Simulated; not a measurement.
# Angle-resolved view of the (111) face of bcc Li (18-atom slab), part 2 of 3

Wanted: the bands by layer, the work function or ionisation potential, and valence spectra of the (111) face of bcc Li (18-atom slab).

DFT, PBEsol, plane-wave PAW, default files, scalar-relativistic.

So far, work function, upper face (eV): step 3 (relaxing the atoms) 2.90.

## Step 4: Bands by layer

This is the main run. States are solved along the surface zone's path and weighed by where they lie along the normal, since photoemission sees the top layers.

The input, input.yaml:

```yaml
crystal:
  lattice:
    - [4.9628996544, 0.0, 0.0]
    - [2.4814498272, 4.2979971772, 0.0]
    - [0.0, 0.0, 30.2218100472]
  atoms:
    - { symbol: Li, position: [0.0, 0.0, 0.7777004967] }
    - { symbol: Li, position: [0.3333333333, 0.3333333333, 0.7391381592] }
    - { symbol: Li, position: [0.6666666667, 0.6666666667, 0.7171672647] }
    - { symbol: Li, position: [0.0, 0.0, 0.6820448465] }
    - { symbol: Li, position: [0.3333333333, 0.3333333333, 0.6451594199] }
    - { symbol: Li, position: [0.6666666667, 0.6666666667, 0.6169412216] }
    - { symbol: Li, position: [0.0, 0.0, 0.58380104] }
    - { symbol: Li, position: [0.3333333333, 0.3333333333, 0.550280624] }
    - { symbol: Li, position: [0.6666666667, 0.6666666667, 0.516760208] }
    - { symbol: Li, position: [0.0, 0.0, 0.483239792] }
    - { symbol: Li, position: [0.3333333333, 0.3333333333, 0.449719376] }
    - { symbol: Li, position: [0.6666666667, 0.6666666667, 0.41619896] }
    - { symbol: Li, position: [0.0, 0.0, 0.3830587784] }
    - { symbol: Li, position: [0.3333333333, 0.3333333333, 0.3548405801] }
    - { symbol: Li, position: [0.6666666667, 0.6666666667, 0.3179551535] }
    - { symbol: Li, position: [0.0, 0.0, 0.2828327353] }
    - { symbol: Li, position: [0.3333333333, 0.3333333333, 0.2608618408] }
    - { symbol: Li, position: [0.6666666667, 0.6666666667, 0.2222995033] }
kpoints:
  mp_grid: { grid: [12, 12, 1] }
scf:
  occupations: { method: fermi_dirac, width: 0.05 }
  n_extra_bands: 22
hamiltonian:
  xc: pbesol
  pseudopotentials: { kind: paw }
output:
  forces: true
  write_potential: true
  volumetric_format: []
  efg: { contact_densities: true }
  dos:
    projected:
      site_lists:
        layer_1: [0]
        layer_2: [1]
        layer_3: [2]
        middle: [7, 8, 9, 10]
        other_layers: [3, 4, 5, 6, 11, 12, 13, 14, 15, 16, 17]
    de: 0.05
    e_range: [-30, 12]
    method: { smearing: { sigma: 0.15, scheme: gaussian } }
  eigenstates:
    kpoints:
      - [-0.33333333, 0.33333333, 0.0]
      - [-0.375, 0.3125, 0.0]
      - [-0.41666667, 0.29166667, 0.0]
      - [-0.45833333, 0.27083333, 0.0]
      - [0.5, 0.25, 0.0]
      - [0.45833333, 0.22916667, 0.0]
      # [... 30 more points ...]
      - [-0.375, 0.25, 0.0]
      - [-0.35416667, 0.29166667, 0.0]
    e_range: [-8.0, 4.0]
    unfold:
      supercell_matrix: [[1, 0, 0], [0, 1, 0], [0, 0, 1]]
      layers:
        axis: 3
        edges: [0.089945, 0.300394, 0.421904, 0.578096, 0.699604, 0.910053]
```

Run with:

```console
$ dft run input.yaml --threads 4 --pin off --max-ram 10240MiB --backend cpu --events-out ev --progress --plain --runs-dir out
```

Numbers of over 12 decimals in the logs are rounded to 6 here.

The program printed:

```text
[...]
Crystal: 18 atoms, lattice volume = 644.647 Å³
Basis set: ecut = 420 eV, 12575 PW (Γ), exchange–correlation on 72×72×432 points (8 copies of the dense FFT grid, shifted against one another)
Bands: 49, of which v1, the nominal top of the filled ones, is band 27 counted from 1 (26 counted from 0)
Symmetry: 12 space group operations
[...]
k-points: 19 of 144
[...]
SCF iter   1: F=—  HF=-3652.505270 eV  |F-HF|=—  |Δ(HF+E_count)|=         —  Δρ=1.34e-3  dr2=6.68e-2  ethr=1.77e-3  ⟨swp⟩=10.1  Hψ=5675  notcnv=0  defer=61
[...]
SCF iter   6: F=-3652.497991 eV  HF=-3652.497991 eV  |F-HF|=5.20e-8  |Δ(HF+E_count)|=   2.42e-8  Δρ=1.38e-6  dr2=9.40e-8  ethr=1.85e-10  ⟨swp⟩=22.5  Hψ=6842  notcnv=0
SCF 1 converged in 6 iterations: F = -3652.497991 eV  dr2 = 9.40e-8
[...]
SCF converged after 6 iterations
Free energy (F): -3652.497991 eV
[...]
Internal energy: -3652.426926 eV  (E = F + TS)
E sigma→0 (E₀):  -3652.462458 eV
Entropy (-TS):   -0.071065 eV (-3.948 meV/atom)
Fermi energy:    -0.588254 eV
[...]
--- Forces (eV/Å), atoms counted from 1 ---
  atom   1  Li     0.00000000    -0.00000000     0.02554146
  atom   2  Li    -0.00000000    -0.00000000    -0.00270764
  atom   3  Li    -0.00000000    -0.00000000    -0.00925356
  atom   4  Li    -0.00000000    -0.00000000    -0.01620752
  atom   5  Li     0.00000000     0.00000000     0.03417198
  atom   6  Li     0.00000000     0.00000000     0.00942889
  atom   7  Li    -0.00000000    -0.00000000    -0.05132834
  atom   8  Li    -0.00000000    -0.00000000    -0.09619828
  atom   9  Li     0.00000000     0.00000000     0.01643886
  atom  10  Li    -0.00000000    -0.00000000    -0.01643886
  atom  11  Li     0.00000000     0.00000000     0.09619828
  atom  12  Li     0.00000000     0.00000000     0.05132834
  atom  13  Li     0.00000000    -0.00000000    -0.00942889
  atom  14  Li    -0.00000000     0.00000000    -0.03417198
  atom  15  Li     0.00000000     0.00000000     0.01620752
  atom  16  Li    -0.00000000     0.00000000     0.00925356
  atom  17  Li     0.00000000     0.00000000     0.00270764
  atom  18  Li    -0.00000000     0.00000000    -0.02554146
  max |Σ_I F_I| component: 1.39e-17 eV/Å
[...]
atom   1  Li V_zz =    +0.036624   η = 0.0000   by run symmetry: allowed
            electrostatic potential = -158.152416 V   contact ρ = 93.257600 e/Å³
  atom   2  Li V_zz =    +0.065944   η = 0.0000   by run symmetry: allowed
            electrostatic potential = -159.028643 V   contact ρ = 93.332652 e/Å³
  atom   3  Li V_zz =    +0.016311   η = 0.0000   by run symmetry: allowed
            electrostatic potential = -159.197928 V   contact ρ = 93.241545 e/Å³
  atom   4  Li V_zz =    -0.002860   η = 0.0000   by run symmetry: allowed
            electrostatic potential = -159.355231 V   contact ρ = 93.232125 e/Å³
  atom   5  Li V_zz =    +0.020436   η = 0.0000   by run symmetry: allowed
            electrostatic potential = -159.272742 V   contact ρ = 93.279153 e/Å³
  atom   6  Li V_zz =    +0.001516   η = 0.0000   by run symmetry: allowed
            electrostatic potential = -159.246329 V   contact ρ = 93.246870 e/Å³
  atom   7  Li V_zz =    +0.006550   η = 0.0000   by run symmetry: allowed
            electrostatic potential = -159.262966 V   contact ρ = 93.257043 e/Å³
  atom   8  Li V_zz =    +0.006473   η = 0.0000   by run symmetry: allowed
            electrostatic potential = -159.237182 V   contact ρ = 93.267765 e/Å³
  atom   9  Li V_zz =    -0.000777   η = 0.0000   by run symmetry: allowed
            electrostatic potential = -159.191253 V   contact ρ = 93.249469 e/Å³
  atom  10  Li V_zz =    -0.000777   η = 0.0000   by run symmetry: allowed
            electrostatic potential = -159.191253 V   contact ρ = 93.249469 e/Å³
  atom  11  Li V_zz =    +0.006473   η = 0.0000   by run symmetry: allowed
            electrostatic potential = -159.237182 V   contact ρ = 93.267765 e/Å³
  atom  12  Li V_zz =    +0.006550   η = 0.0000   by run symmetry: allowed
            electrostatic potential = -159.262966 V   contact ρ = 93.257043 e/Å³
  atom  13  Li V_zz =    +0.001516   η = 0.0000   by run symmetry: allowed
            electrostatic potential = -159.246329 V   contact ρ = 93.246870 e/Å³
  atom  14  Li V_zz =    +0.020436   η = 0.0000   by run symmetry: allowed
            electrostatic potential = -159.272742 V   contact ρ = 93.279153 e/Å³
  atom  15  Li V_zz =    -0.002860   η = 0.0000   by run symmetry: allowed
            electrostatic potential = -159.355231 V   contact ρ = 93.232125 e/Å³
  atom  16  Li V_zz =    +0.016311   η = 0.0000   by run symmetry: allowed
            electrostatic potential = -159.197928 V   contact ρ = 93.241545 e/Å³
  atom  17  Li V_zz =    +0.065944   η = 0.0000   by run symmetry: allowed
            electrostatic potential = -159.028643 V   contact ρ = 93.332652 e/Å³
  atom  18  Li V_zz =    +0.036624   η = 0.0000   by run symmetry: allowed
            electrostatic potential = -158.152416 V   contact ρ = 93.257600 e/Å³
--- Band table (eV; the first three rows and the last of 19) ---
  k-point 0: bands = [... 23 lower, -1.6053, -0.8577, 0.0030, 0.7619, 1.5797, 1.6537, 1.6537, 1.7232, ... 18 higher]
  k-point 1: bands = [... 23 lower, -1.5614, -0.8162, 0.0383, 0.7854, 0.9555, 1.0808, 1.1783, 1.3089, ... 18 higher]
  k-point 2: bands = [... 23 lower, -1.4303, -0.6932, 0.1307, 0.1730, 0.3761, 0.5822, 0.7801, 0.8127, ... 18 higher]
  k-point 18: bands = [... 23 lower, -1.7937, -1.4134, -1.4134, -1.3968, -0.9101, -0.9101, -0.8779, -0.2737, ... 18 higher]
```

It took 32 s on 4 threads of Arm Neoverse V1, shared host; peak memory 1.5 GiB; 2.1 min of CPU time.

This step gave:

* free energy: -3652.4980 eV
* energy at zero smearing: -3652.4625 eV
* smearing term TS: 0.07107 eV
* Fermi energy: -0.5883 eV
* share of occupied states in no projected shell: 0.0888 of the occupied states in the window
* DOS at the Fermi level: 8.779 states/eV/cell

A(k,E), total over k along the path and E. Zero: Fermi level.

Values in eV⁻¹, 12 rows by 16 columns, each cell a mean:
```
1.9 1.8 2.3 3.3 5.5 7.7 8.1 7.8 6.3 5.5 5.5 5.3 5.2 4.4 2.1 1.9
2.0 2.2 3.0 3.1 3.5 5.3 8.7 7.3 4.6 3.7 3.7 3.6 3.4 2.7 2.1 2.0
3.0 3.0 3.0 3.8 5.2 4.9 2.2 3.2 5.3 4.6 3.6 3.6 3.6 3.5 3.2 3.0
4.5 4.8 5.4 5.9 3.9 1.6 1.3 1.4 2.2 4.5 4.8 4.7 4.6 4.9 4.9 4.6
5.9 6.3 5.0 2.3 1.6 1.6 1.5 1.5 1.6 1.9 3.6 3.7 3.6 4.0 5.2 5.9
5.2 3.4 2.0 1.8 1.5 1.4 1.5 1.5 1.4 1.6 1.9 3.5 4.9 5.1 5.0 5.2
0.4 1.2 2.3 2.5 2.2 2.0 1.9 1.9 2.1 2.3 2.5 2.0 1.1 0.8 0.6 0.4
0.1 0.2 0.3 0.7 1.5 1.9 2.0 2.0 1.8 1.2 0.5 0.2 0.2 0.2 0.1 0.1
0.1 0.1 0.1 0.1 0.1 0.2 0.2 0.2 0.1 0.1 0.1 0.1 0.1 0.1 0.1 0.1
0.0 0.0 0.0 0.1 0.1 0.1 0.1 0.1 0.1 0.1 0.1 0.0 0.0 0.0 0.0 0.0
0.0 0.0 0.0 0.0 0.0 0.0 0.0 0.0 0.0 0.0 0.0 0.0 0.0 0.0 0.0 0.0
0.0 0.0 0.0 0.0 0.0 0.0 0.0 0.0 0.0 0.0 0.0 0.0 0.0 0.0 0.0 0.0
```
Columns: k along the path (Å⁻¹) from 0 to 2.00; rows upwards: E (eV) from -7.7 to 3.7.

A(k,E), top over k along the path and E. Zero: Fermi level.

Values in eV⁻¹, 12 rows by 16 columns, each cell a mean:
```
0.44 0.40 0.46 0.58 0.80 1.27 1.65 1.48 1.01 0.84 0.84 0.85 0.86 0.66 0.46 0.45
0.82 0.83 0.92 0.86 0.87 1.08 1.33 1.25 1.02 0.86 0.89 0.85 0.82 0.80 0.80 0.82
0.78 0.76 0.71 0.84 1.00 0.79 0.43 0.55 0.92 0.95 0.83 0.85 0.87 0.83 0.78 0.78
0.83 0.94 1.06 1.01 0.63 0.36 0.33 0.33 0.43 0.76 0.86 0.85 0.83 0.93 0.96 0.84
1.13 1.03 0.73 0.39 0.33 0.35 0.34 0.34 0.34 0.35 0.59 0.70 0.69 0.73 0.91 1.12
0.62 0.52 0.40 0.37 0.31 0.30 0.32 0.31 0.30 0.34 0.38 0.57 0.75 0.75 0.69 0.62
0.06 0.13 0.30 0.39 0.42 0.41 0.40 0.40 0.42 0.42 0.37 0.23 0.11 0.09 0.07 0.05
0.02 0.02 0.03 0.07 0.15 0.22 0.24 0.23 0.19 0.12 0.05 0.03 0.02 0.02 0.02 0.02
0.01 0.01 0.01 0.02 0.02 0.02 0.02 0.02 0.02 0.02 0.01 0.01 0.01 0.01 0.01 0.01
0.01 0.01 0.01 0.01 0.01 0.01 0.01 0.01 0.01 0.01 0.01 0.01 0.01 0.01 0.01 0.01
0.01 0.01 0.01 0.01 0.01 0.01 0.01 0.01 0.01 0.01 0.01 0.01 0.01 0.01 0.01 0.01
0.00 0.00 0.00 0.00 0.00 0.00 0.00 0.00 0.00 0.00 0.00 0.00 0.00 0.00 0.00 0.00
```
Columns: k along the path (Å⁻¹) from 0 to 2.00; rows upwards: E (eV) from -7.7 to 3.7.

A(k,E), middle over k along the path and E. Zero: Fermi level.

Values in eV⁻¹, 12 rows by 16 columns, each cell a mean:
```
0.42 0.40 0.49 0.67 1.28 1.72 1.86 1.73 1.40 1.26 1.36 1.39 1.41 1.27 0.49 0.43
0.11 0.16 0.36 0.46 0.60 1.16 2.02 1.71 0.97 0.68 0.70 0.70 0.68 0.40 0.16 0.11
0.47 0.54 0.61 0.89 1.28 1.17 0.47 0.75 1.28 1.07 0.83 0.80 0.76 0.71 0.57 0.47
1.17 1.22 1.38 1.46 0.95 0.34 0.27 0.28 0.52 1.12 1.17 1.10 1.08 1.17 1.23 1.19
1.52 1.59 1.28 0.61 0.35 0.33 0.30 0.31 0.34 0.46 0.91 0.92 0.88 1.00 1.34 1.54
1.41 0.93 0.52 0.40 0.32 0.30 0.32 0.31 0.30 0.36 0.46 0.94 1.30 1.37 1.35 1.39
0.12 0.36 0.61 0.64 0.56 0.52 0.49 0.50 0.53 0.58 0.67 0.53 0.34 0.25 0.16 0.11
0.03 0.04 0.07 0.23 0.43 0.51 0.54 0.53 0.48 0.36 0.14 0.06 0.04 0.04 0.04 0.03
0.02 0.02 0.02 0.03 0.03 0.04 0.05 0.05 0.04 0.03 0.02 0.02 0.02 0.02 0.02 0.02
0.01 0.01 0.01 0.01 0.01 0.02 0.02 0.02 0.01 0.01 0.01 0.01 0.01 0.01 0.01 0.01
0.01 0.01 0.01 0.01 0.01 0.01 0.01 0.01 0.01 0.01 0.01 0.01 0.01 0.01 0.01 0.01
0.01 0.01 0.01 0.01 0.01 0.01 0.01 0.01 0.01 0.01 0.01 0.01 0.01 0.01 0.01 0.01
```
Columns: k along the path (Å⁻¹) from 0 to 2.00; rows upwards: E (eV) from -7.7 to 3.7.

Peaks of A(k,E) at the labelled points: for each region the eleven nearest the zero at most, each over 6 % of that point's highest, and the highest may be left out; weight and spread sum the levels within three half widths or 0.3 eV, so near peaks share levels. Peaks of the spectral function, the first 40 of 88 rows:

| point | weight on | E (eV) | A (1/eV) | weight near the peak | rms spread of levels (eV) |
| --- | --- | --- | --- | --- | --- |
| K | total | -1.24 | 9.831 | 9 | 0.246 |
| K | total | -0.82 | 8.246 | 6 | 0.195 |
| K | total | -0.32 | 7.551 | 3 | 0.015 |
| K | total | 0.32 | 7.197 | 3 | 0.022 |
| K | total | 0.86 | 5.478 | 3 | 0.162 |
| K | total | 1.24 | 4.299 | 4 | 0.216 |
| K | total | 2.44 | 4.521 | 2 | 0 |
| K | total | 3.6 | 4.674 | 3 | 0.176 |
| K | top | -1.2 | 1.34 | 1.274 | 0.232 |
| K | top | -0.82 | 1.642 | 1.098 | 0.192 |
| K | top | -0.32 | 1.542 | 0.625 | 0.015 |
| K | top | 0.32 | 1.245 | 0.502 | 0.021 |
| K | top | 0.88 | 1.039 | 0.691 | 0.171 |
| K | top | 1.24 | 1.278 | 0.992 | 0.206 |
| K | top | 2.44 | 1.947 | 0.89 | 0 |
| K | top | 3.6 | 1.023 | 0.583 | 0.16 |
| K | middle | -1.4 | 2.986 | 1.488 | 0.077 |
| K | middle | -0.82 | 2.545 | 1.278 | 0.156 |
| K | middle | -0.32 | 1.754 | 0.666 | 0.014 |
| K | middle | 0.34 | 1.939 | 0.825 | 0.023 |
| K | middle | 0.86 | 1.421 | 0.62 | 0.097 |
| K | middle | 3.6 | 1.118 | 0.875 | 0.187 |
| Γ | total | -3.26 | 3.33 | 3 | 0.238 |
| Γ | total | -2.86 | 2.818 | 2 | 0.185 |
| Γ | total | -2.36 | 2.584 | 1 | 0 |
| Γ | total | -1.7 | 2.477 | 1 | 0 |
| Γ | total | -1.02 | 2.451 | 1 | 0 |
| Γ | total | -0.26 | 2.432 | 1 | 0 |
| Γ | total | 0.6 | 2.517 | 1 | 0 |
| Γ | total | 1.36 | 2.83 | 1 | 0 |
| Γ | total | 2.32 | 13.28 | 10 | 0.153 |
| Γ | total | 2.96 | 10.28 | 7 | 0.195 |
| Γ | total | 3.56 | 12.36 | 6 | 0.052 |
| Γ | top | -3.22 | 0.438 | 0.412 | 0.219 |
| Γ | top | -2.86 | 0.568 | 0.362 | 0.181 |
| Γ | top | -2.36 | 0.575 | 0.23 | 0 |
| Γ | top | -1.7 | 0.531 | 0.216 | 0 |
| Γ | top | -1.02 | 0.533 | 0.219 | 0 |
| Γ | top | -0.26 | 0.565 | 0.235 | 0 |
| Γ | top | 0.6 | 0.662 | 0.275 | 0 |

The DOS has structure finer than the step of the table below, so its rows give means over 0.5 eV, whole bins alone (the curve runs from -5.28 to 3.92 eV). Peaks (eV: height): total 0.33: 11.3, 1.32: 8.61, 2.52: 9.42, 3.52: 14.8; Li 2s -0.78: 7.04, -0.17: 7.24, 2.52: 3.01, 3.52: 4.00; Li 2p* 0.82: 6.93, 1.43: 6.14, 2.52: 6.41, 3.52: 10.8.

* holds the states left over by the projection beside any projected weight of its own. DOS against E, zero at the Fermi level; means over each step; values in states/eV/cell:

```csv
E (eV),total,Li 2s,Li 2p*
-4.0,6.0e-4,6.0e-4,0
-3.5,0.548,0.547,0.00105
-3.0,2.51,2.50,0.0121
-2.5,3.80,3.76,0.0429
-2.0,4.77,4.66,0.109
-1.5,5.77,5.51,0.251
-1.0,6.62,6.08,0.539
-0.5,7.45,6.30,1.15
0.0,9.17,6.30,2.87
0.5,10.3,4.76,5.53
1.0,8.57,2.84,5.74
1.5,7.48,2.09,5.39
2.0,5.75,1.58,4.17
2.5,7.52,2.19,5.33
3.0,5.91,1.60,4.31
3.5,12.6,3.32,9.31
```

This run's widths, added to any smearing of the DOS itself: Gaussian 0.1 eV, Lorentzian 0.2 eV. Table of intensity by binding energy, zero at the Fermi level; values in % of the maximum within 13 eV:

```
binding energy (eV)  21.2 eV  40.8 eV  1253.6 eV  1486.7 eV  9251.7 eV
              -1.25     1.78     1.76       1.76       1.76       1.76
              -1.00     2.40     2.38       2.37       2.37       2.37
              -0.75     3.49     3.47       3.43       3.43       3.43
              -0.50     5.79     5.78       5.65       5.65       5.64
              -0.25     13.1     13.1       12.6       12.6       12.6
               0.00     56.0     56.3       53.2       53.2       53.0
               0.25     96.1     96.3       92.7       92.7       92.4
               0.50     94.6     94.7       93.1       93.1       93.0
               0.75     99.4     99.4       99.4       99.4       99.4
               1.00     90.8     90.4       91.8       91.8       92.0
               1.25     87.8     86.3       89.8       89.8       90.2
               1.50     82.5     80.6       84.8       84.9       85.4
               1.75     75.8     72.9       78.6       78.7       79.3
               2.00     69.1     65.7       72.1       72.2       72.9
               2.25     63.5     59.5       66.7       66.8       67.6
               2.50     53.6     49.0       56.9       57.0       58.0
               2.75     45.6     40.6       48.8       49.0       50.0
               3.00     34.4     29.5       37.4       37.6       38.7
               3.25     22.3     18.3       24.6       24.7       25.6
               3.50     9.53     7.70       10.5       10.6       11.0
               3.75     3.68     3.16       3.98       4.00       4.11
               4.00     2.16     1.93       2.30       2.30       2.35
               4.25     1.54     1.40       1.62       1.63       1.66
               4.50     1.18     1.09       1.24       1.25       1.27
               4.75    0.951    0.879      0.996      0.999       1.01
               5.00    0.786    0.731      0.822      0.824      0.836
               5.25    0.665    0.620      0.693      0.694      0.704
```

(Continued in part 3 of 3.)

[Logs are printed without paths, hosts, clocks, repeated set-up lines and the standing remarks that a program may print on its own settings, such as how far it seeks lower states.]

[Hosts, paths, dates, database ids (printed as entryN), source tags and the programs' standing remarks are cut or masked in the printed files.]

[Maps of the electrostatic potential energy from the program leave out the sawtooth potential of an applied field or a dipole correction, so their vacuum need not be flat; work functions include it.]
